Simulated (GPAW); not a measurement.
# BaFeO3: exchange couplings by hand from total energies

Can a spin model with two couplings foretell the energy of a further order of BaFeO3?

Method: PBE with U = 4.5 eV on Fe d; plane waves with GPAW's PAW setups, scalar-relativistic, in GPAW 26.7.0.

The database entry behind the starting cell differs from later determinations by our own check (an axis about 1.3 % long against later determinations), so it need not match the best structure at ambient conditions.

## 1. Starting point

It takes space group Pm-3m (No. 221, cubic). The conventional cell has a = 4.020 Å, b = 4.020 Å, c = 4.020 Å, α = 90.00°, β = 90.00°, γ = 90.00°. Nearest to Ba lie 12 O at 2.84 Å. Nearest to Fe lie 6 O at 2.01 Å. Nearest to O lie 2 Fe at 2.01 Å and 4 Ba at 2.84 Å. Farther neighbours and most contacts between anions are not listed.

## 2. The parallel order

All energies count from this run. A Hubbard term is added for the open shell, at a value in common use.

The input, order1.py:

```python
import json
import numpy as np
from ase import Atoms
from ase.parallel import paropen, parprint
from gpaw import GPAW

atoms = Atoms(['Ba', 'Fe', 'O', 'O', 'O'],
    cell=[[4.02, 0.0, 0.0],
         [0.0, 4.02, 0.0],
         [0.0, 0.0, 4.02]],
    scaled_positions=[[0.0, 0.0, 0.0],
         [0.5, 0.5, 0.5],
         [0.5, 0.5, 0.0],
         [0.0, 0.5, 0.5],
         [0.5, 0.0, 0.5]],
    pbc=True,
    magmoms=[0.0, 4.0, 0.0, 0.0, 0.0])
atoms.calc = GPAW(mode={'name': 'pw', 'ecut': 700},
    xc='PBE',
    kpts={'size': (8, 8, 8), 'gamma': True},
    occupations={'name': 'fermi-dirac', 'width': 0.1},
    convergence={'density': 1e-05, 'energy': 1e-05},
    maxiter=200,
    setups={'Fe': ':d,4.5'},
    txt='order1.txt')
e = atoms.get_potential_energy(force_consistent=True)
res = {'free_energy': e, 'energy_sigma0': atoms.get_potential_energy(), 'fermi_energy': atoms.calc.get_fermi_level()}
res['moments'] = atoms.get_magnetic_moments().tolist()
res['total'] = atoms.get_magnetic_moment()
parprint('site moments (muB):', np.round(res['moments'], 3))
parprint(f"total moment: {res['total']:.3f} muB")
parprint(f'free energy: {e:.6f} eV')
atoms.calc.write('order1.gpw')
n = atoms.calc.get_pseudo_density()
up, down = (atoms.calc.get_pseudo_density(spin=i) for i in (0, 1))
np.savez('grids.npz', density=n, spin=up - down)
with paropen('results.json', 'w') as f:
    json.dump(res, f)
```

The run is started by

```bash
OMP_NUM_THREADS=1 mpirun -n 4 gpaw python order1.py > order1.log
```

The log of the run:

```text
site moments (muB): [2.000e-03 3.996e+00 4.800e-02 4.800e-02 4.800e-02]
total moment: 4.292 muB
free energy: -34.103024 eV

--- order1.txt ---
Input parameters:
  mode=PW(ecut=700),
  convergence={'density': 1e-05, 'energy': 1e-05},
  kpts=MonkhorstPack(size=(8, 8, 8), gamma=True),
  maxiter=200,
  occupations=Occupations(name='fermi-dirac', width=0.1),
  setups={'Fe': ':d,4.5'},
  xc=XC(name='PBE')

[...]
|         13 |         3.829 |     1.000 |         6.909 |     0.842 |
|         14 |         3.829 |     1.000 |         6.909 |     0.842 |
[...]
|         22 |        12.313 |     0.000 |        12.349 |     0.000 |
|         23 |        13.381 |     0.000 |        13.924 |     0.000 |
|         24 |        15.132 |     0.000 |        15.478 |     0.000 |
|         25 |        17.305 |     0.000 |        15.478 |     0.000 |

No gap
No difference between direct/indirect transitions

[key lines of the parts left out:]
Free energy:     -34.103024
Converged in 13 steps
dipole moment: (-35.615499, -35.615499, -35.615499)  # |e|*Ang
Fermi level: 7.076
```

Elapsed: 28 s, on 4 MPI ranks of Arm Neoverse V1, shared host; peak memory 0.87 GiB.

Spin moment in the augmentation sphere by atom:

```tsv
atom	spin moment in the augmentation sphere (μB)
Ba1	0.00
Fe2	4.00
O3	0.05
O4	0.05
O5	0.05
```

Read from the output:

* magnetization: 4.292 μB
* final state: ferromagnetic

After 13 cycles the largest moment stands at 4.00 μB.

## 3. The orders used for the fit

The other orders were run with the same settings, on meshes that hold the same points. Free energies (smearing 0.1 eV, its entropy term included) are divided by the number of Fe atoms; q is in fractions of the reciprocal vectors of the first run's cell.

```tsv
order	atoms	mesh	free energy (eV)	eV per Fe	largest moment (μB)
F +	5	8×8×8	-34.1030	-34.1030	4.00
AF q=(0,1/2,1/2) +-	10	8×4×8	-68.0118	-34.0059	3.98
AF q=(1/2,1/2,1/2) +-	10	4×8×8	-67.9038	-33.9519	4.02
```

## 4. Counting neighbours

With E = −Σ J e_i·e_j over ordered pairs of unit vectors, turning a neighbour from parallel to opposed costs 2J a Fe atom. So an order lies 2 Σ n J over the parallel one, n being the opposed neighbours in each shell.

```tsv
shell	distance (Å)	neighbours	opposed in AF q=(0,1/2,1/2) +-	opposed in AF q=(1/2,1/2,1/2) +-	opposed in AF q=(0,0,1/2) +-
J1	4.02	6	4	6	2
J2	5.69	12	8	0	8
J3	6.96	8	0	8	8
```

Only J1 and J2 are kept.

## 5. Solving

```
2 × 4 × J1 + 2 × 8 × J2 = +97.15 meV    (AF q=(0,1/2,1/2) +-)
2 × 6 × J1 = +151.13 meV    (AF q=(1/2,1/2,1/2) +-)
J1 = +12.59 meV
J2 = -0.23 meV
```

## 6. The test

The couplings now give the orders that were left out:

```
2 × 2 × (+12.59) + 2 × 8 × (-0.23) = +46.68 meV    (AF q=(0,0,1/2) +-)
```

The runs themselves:

```tsv
order	atoms	mesh	free energy (eV)	eV per Fe	largest moment (μB)	over the parallel order (meV)	foretold (meV)
AF q=(0,0,1/2) +-	10	8×8×4	-68.0882	-34.0441	3.98	+58.93	+46.68
```

## 7. Results

* J1 (Fe–Fe at 4.02 Å): 12.6 meV
* J2 (Fe–Fe at 5.69 Å): -0.23 meV
* largest miss on the orders left out: 12 meV

In words: The model misses the order left out by 12 meV, 8.1 % of the span of the orders, so it holds only roughly. The first dropped shell that the test feels is J3 at 6.96 Å. The site moments spread by 0.90 % over the orders. In a metal couplings reach far, and the mesh was not tested. The couplings are effective ones: further shells with opposed neighbours are folded into them or show in the miss. No mean-field temperature is given: it needs a model that holds, an unfrustrated order and couplings in all three dimensions. The net moment is no whole number, as in a metal, where a U can create or inflate moments that the crystal lacks.

[Logs and program files are shortened in this print: banners, set-up blocks, solver, clock and traceback lines can be left out without a mark of their own.]

[Logs are printed without paths, hosts, clocks, repeated set-up lines and the standing remarks that a program may print on its own settings, such as how far it seeks lower states.]

[Hosts, paths, dates, database ids (printed as entryN), source tags and the programs' standing remarks are cut or masked in the printed files.]

[Where a cell is said to come from a database of computed structures, the database is the Materials Project.]
